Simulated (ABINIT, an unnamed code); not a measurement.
## AlPO4 (I-4): one start, several treatments of the self-energy

Wanted: the gap of AlPO4 (I-4) under several approximations, with cost.

Method: LDA and many-body steps on it, plane waves, in ABINIT 10.8.3.

This is a report of a sequence of runs, with most program output left out.

## 1. The structure

The structure is tetragonal, space group I-4 (No. 82). The conventional cell has a = 5.021 Å, b = 5.021 Å, c = 7.378 Å, α = 90.00°, β = 90.00°, γ = 90.00°. Nearest to Al lie 4 O at 1.73 Å. Nearest to P lie 4 O at 1.52 Å. Nearest to O lie 1 P at 1.52 Å and 1 Al at 1.73 Å. Farther neighbours and most contacts between anions are not listed.

The cell and positions are those that the Materials Project relaxed with its own functionals (PBE, PBE+U or r2SCAN), kept fixed.

## 2. Empty states on the mesh, 4×4×4 mesh, 321 bands

This step: ABINIT 10.8.3; DFT, LDA, plane waves, norm-conserving pseudopotentials.

The sums over transitions need many empty states on a uniform mesh; this step solves for them.

The input, run.abi:

```
acell 3*1.0 Angstrom
rprim 
  -2.510356154100 2.510356154100 3.689080783300
  2.510356154100 -2.510356154100 3.689080783300
  2.510356154100 2.510356154100 -3.689080783300
ntypat 3
znucl 13 15 8
natom 6
typat 1 2 3 3 3 3
xred 
  0.000000000000 0.000000000000 0.000000000000
  0.750000000000 0.250000000000 0.500000000000
  0.961978630000 0.598111740000 0.824924340000
  0.862945710000 0.038021370000 0.636133110000
  0.773187400000 0.137054290000 0.175075660000
  0.401888260000 0.226812600000 0.363866890000
pp_dirpath "pseudos"
pseudos "Al.upf, P.upf, O.upf"
ecut 36
ngkpt 4 4 4
nshiftk 1
shiftk 0 0 0
kptopt 1
chksymbreak 0
iscf -2
irdden 1
istwfk *1
nband 321
nbdbuf 28
tolwfr 1e-09
nstep 60
prtvol 0
indata_prefix "in"
outdata_prefix "out"
tmpdata_prefix "tmp"
```

On the command line:

```console
$ OMP_NUM_THREADS=1 mpirun -n 8 abinit run.abi > log
```

Run time: 2.6 min. Hardware: 8 MPI ranks of AMD EPYC 9R45, shared host; peak memory 1.3 GiB; 21 min of CPU time.

Numbers from this step:

```yaml
gap: 5.674 eV
k_of_the_valence_top: 0, 0, 0
k_of_the_conduction_bottom: 0, 0, 0
least_direct_gap: 5.674 eV
k_points_computed: 14
lowest_point_of_the_top_converged_band_above_the_valence_top: 114.6563 eV
```

On this mesh the gap is 5.674 eV.

The density comes from a self-consistent run that is not shown.

## 3. Screening, 4×4×4 mesh, 129 bands, screening to 141.5 eV

The RPA dielectric matrix is built and inverted for each q.

This step: RPA screening on LDA, plane waves, norm-conserving pseudopotentials.

Edit run.abi of step 2 so:

```diff
@@ -24,10 +24,11 @@
 chksymbreak 0
-iscf -2
-irdden 1
 istwfk *1
-nband 321
-nbdbuf 28
-tolwfr 1e-09
-nstep 60
-prtvol 0
+occopt 1
+irdwfk 1
+optdriver 3
+nband 129
+ecuteps 5.2
+inclvkb 2
+awtr 1
+symchi 1
 indata_prefix "in"
```

The job ended after 94 s (8 MPI ranks; peak memory 6 GiB).

Numbers from this step:

```yaml
eps_infinity_with_local_fields_on_this_mesh_along_the_program_s_q_direction: 2.070
the_same_without_local_fields: 2.293
plasma_frequency: 21.78 eV
plane_waves_in_the_screening_matrix: 347
```

Local fields lower ε∞ by 10 %.

## 4. G0W0, Godby-Needs plasmon pole

The self-energy is evaluated for the states that the input lists, and the levels follow from it, in one-shot runs by the linearised quasiparticle equation.

This step: G0W0 on LDA, plane waves, norm-conserving pseudopotentials.

Edit run.abi of step 3 so:

```diff
@@ -27,8 +27,15 @@
 irdwfk 1
-optdriver 3
+optdriver 4
 nband 129
+gwcalctyp 0
+ecutsigx 36
+symsigma 1
+nkptgw 1
+kptgw 
+  0.0000000000 0.0000000000 0.0000000000
+bdgw 
+  15 18
 ecuteps 5.2
-inclvkb 2
-awtr 1
-symchi 1
+irdscr 1
+ppmodel 1
 indata_prefix "in"
```

The job ended after 6.6 s (8 MPI ranks; peak memory 4.2 GiB; 51 s of CPU time).

This step gave:

```
G0W0 gap on the points computed              : 8.822 eV
starting gap on the mesh                     : 5.674 eV
k of the valence top                         : 0, 0, 0
k of the conduction bottom                   : 0, 0, 0
Z at the valence top                         : 0.816
Z at the conduction bottom                   : 0.881
least direct G0W0 gap on the computed points : 8.822 eV
```

The gap on the mesh goes from 5.67 eV to 8.82 eV, a correction of +3.15 eV.

## 5. G0W0, von der Linden-Horsch plasmon pole

Edit run.abi of step 4 so:

```diff
@@ -39,3 +39,3 @@
 irdscr 1
-ppmodel 1
+ppmodel 3
 indata_prefix "in"
```

Elapsed: 5.9 s, on 8 MPI ranks; peak memory 1.6 GiB.

Numbers from this step:

- G0W0 gap on the points computed: 9.028 eV
- starting gap on the mesh: 5.674 eV
- k of the valence top: 0, 0, 0
- k of the conduction bottom: 0, 0, 0
- Z at the valence top: 0.888
- Z at the conduction bottom: 0.93
- least direct G0W0 gap on the computed points: 9.028 eV

Against G0W0 in ABINIT (4×4×4 mesh, 129 bands, screening to 141.5 eV, Godby-Needs plasmon pole), the gap moves by +0.206 eV.

## 6. G0W0, Hybertsen-Louie plasmon pole

Edit run.abi of step 5 so:

```diff
@@ -39,3 +39,3 @@
 irdscr 1
-ppmodel 3
+ppmodel 2
 indata_prefix "in"
```

The job ended after 6.6 s (8 MPI ranks; peak memory 4.1 GiB; 51 s of CPU time).

This step gave:

```yaml
g0w0_gap_on_the_points_computed: 9.189 eV
starting_gap_on_the_mesh: 5.674 eV
k_of_the_valence_top: 0, 0, 0
k_of_the_conduction_bottom: 0, 0, 0
least_direct_g0w0_gap_on_the_computed_points: 9.189 eV
```

Against G0W0 in ABINIT (4×4×4 mesh, 129 bands, screening to 141.5 eV, Godby-Needs plasmon pole), the gap moves by +0.367 eV.

## 7. One-shot Hartree-Fock

This step: one-shot Hartree-Fock on LDA, plane waves, norm-conserving pseudopotentials.

Edit run.abi of step 6 so:

```diff
@@ -28,4 +28,4 @@
 optdriver 4
-nband 129
-gwcalctyp 0
+nband 20
+gwcalctyp 5
 ecutsigx 36
@@ -37,5 +37,4 @@
   15 18
-ecuteps 5.2
-irdscr 1
-ppmodel 2
+ixc_sigma 40
+fftgw 31
 indata_prefix "in"
```

Run time: 3.2 s. Hardware: 8 MPI ranks; peak memory 3.1 GiB; 24 s of CPU time.

This step gave:

```
quasiparticle gap on the points computed              : 16.01 eV
starting gap on the mesh                              : 5.674 eV
k of the valence top                                  : 0, 0, 0
k of the conduction bottom                            : 0, 0, 0
least direct quasiparticle gap on the computed points : 16.01 eV
```

Against G0W0 in ABINIT (4×4×4 mesh, 129 bands, screening to 141.5 eV, Godby-Needs plasmon pole), the gap moves by +7.192 eV.

## 8. Screening, 4×4×4 mesh, 129 bands, screening to 141.5 eV

This step: RPA screening on LDA, plane waves, norm-conserving pseudopotentials.

Edit run.abi of step 7 so:

```diff
@@ -27,14 +27,14 @@
 irdwfk 1
-optdriver 4
-nband 20
-gwcalctyp 5
-ecutsigx 36
-symsigma 1
-nkptgw 1
-kptgw 
-  0.0000000000 0.0000000000 0.0000000000
-bdgw 
-  15 18
-ixc_sigma 40
-fftgw 31
+optdriver 3
+nband 129
+ecuteps 5.2
+inclvkb 2
+awtr 1
+symchi 1
+gwcalctyp 2
+nfreqre 16
+freqremax 40 eV
+nfreqim 8
+spmeth 1
+nomegasf 120
 indata_prefix "in"
```

It took 2.3 min on 8 MPI ranks; peak memory 6.9 GiB.

This step gave:

```yaml
eps_infinity_with_local_fields_on_this_mesh_along_the_program_s_q_direction: 2.071
the_same_without_local_fields: 2.295
plasma_frequency: 21.78 eV
plane_waves_in_the_screening_matrix: 347
```

## 9. G0W0, contour deformation

This step: G0W0 on LDA, plane waves, norm-conserving pseudopotentials.

Edit run.abi of step 8 so:

```diff
@@ -27,14 +27,15 @@
 irdwfk 1
-optdriver 3
+optdriver 4
 nband 129
+gwcalctyp 2
+ecutsigx 36
+symsigma 1
+nkptgw 1
+kptgw 
+  0.0000000000 0.0000000000 0.0000000000
+bdgw 
+  15 18
 ecuteps 5.2
-inclvkb 2
-awtr 1
-symchi 1
-gwcalctyp 2
-nfreqre 16
-freqremax 40 eV
-nfreqim 8
-spmeth 1
-nomegasf 120
+irdscr 1
+gwmem 01
 indata_prefix "in"
```

Run time: 5.9 s. Hardware: 8 MPI ranks; peak memory 1.7 GiB.

Numbers from this step:

| Item | Value |
| --- | --- |
| G0W0 gap on the points computed | 8.832 eV |
| starting gap on the mesh | 5.674 eV |
| k of the valence top | 0, 0, 0 |
| k of the conduction bottom | 0, 0, 0 |
| least direct G0W0 gap on the computed points | 8.832 eV |

Against G0W0 in ABINIT (4×4×4 mesh, 129 bands, screening to 141.5 eV, Godby-Needs plasmon pole), the gap moves by +0.010 eV.

## 10. Side by side

Times are wall times on 8 MPI ranks of AMD EPYC 9R45, shared host, good to a factor of about two. A run's time includes the screening step that it read.

| run | mesh | bands | screening cutoff (eV) | DFT gap (eV) | gap on the mesh (eV) | direct (eV) | ε∞ used | time |
| --- | --- | --- | --- | --- | --- | --- | --- | --- |
| G0W0, Godby-Needs plasmon pole | 4×4×4 | 129 | 141.5 | 5.674 | 8.822 | 8.822 | 2.07 | 1.7 min |
| G0W0, von der Linden-Horsch plasmon pole | 4×4×4 | 129 | 141.5 | 5.674 | 9.028 | 9.028 | 2.07 | 1.7 min |
| G0W0, Hybertsen-Louie plasmon pole | 4×4×4 | 129 | 141.5 | 5.674 | 9.189 | 9.189 | 2.07 | 1.7 min |
| one-shot Hartree-Fock | 4×4×4 | - | - | 5.674 | 16.014 | 16.014 | - | 3.2 s |
| G0W0, contour deformation | 4×4×4 | 129 | 141.5 | 5.674 | 8.832 | 8.832 | 2.07 | 2.4 min |

## 11. Summary of results

| Item | Value |
| --- | --- |
| G0W0, Godby-Needs plasmon pole | 8.822 eV |
| G0W0, von der Linden-Horsch plasmon pole | 9.028 eV |
| G0W0, Hybertsen-Louie plasmon pole | 9.189 eV |
| one-shot Hartree-Fock | 16.014 eV |
| G0W0, contour deformation | 8.832 eV |
| known limits | not at the basis limit |

What this shows: G0W0, von der Linden-Horsch plasmon pole: +0.206 eV against G0W0, Godby-Needs plasmon pole. G0W0, Hybertsen-Louie plasmon pole: +0.367 eV against G0W0, Godby-Needs plasmon pole. One-shot Hartree-Fock: +7.192 eV against G0W0, Godby-Needs plasmon pole. G0W0, contour deformation: +0.010 eV against G0W0, Godby-Needs plasmon pole. Bare exchange alone opens the gap to 16.01 eV; against G0W0, correlation takes back 7.19 eV. Bands and cutoff are finite, so the gap is not at the basis limit. The miss can reach some tenths of an eV and take either sign; the mesh is an error of its own. In the G0W0 runs levels were corrected at 1 k point alone, so a gap called «on the mesh» is the least over those, and an edge elsewhere would be missed.

[Paths, hosts, dates, memory and timing lines, banners, echoed tables and standing remarks are left out of the program output.]

[Logs are printed without paths, hosts, clocks, repeated set-up lines and the standing remarks that a program may print on its own settings, such as how far it seeks lower states.]

[Runs of the session that timed out or met a known fault of the program may be left out.]

[Hosts, paths, dates, database ids (printed as entryN), source tags and the programs' standing remarks are cut or masked in the printed files.]

[G0W0 gaps are taken among the corrected bands and points alone; a level outside them can change the order at an edge.]

[Where the unnamed code stands beside ABINIT at settings called matched, ABINIT's density can come from a denser mesh and the files from another edition; pairs whose starting gaps differed by over 0.03 eV were left out, so agreement reads better than it is.]
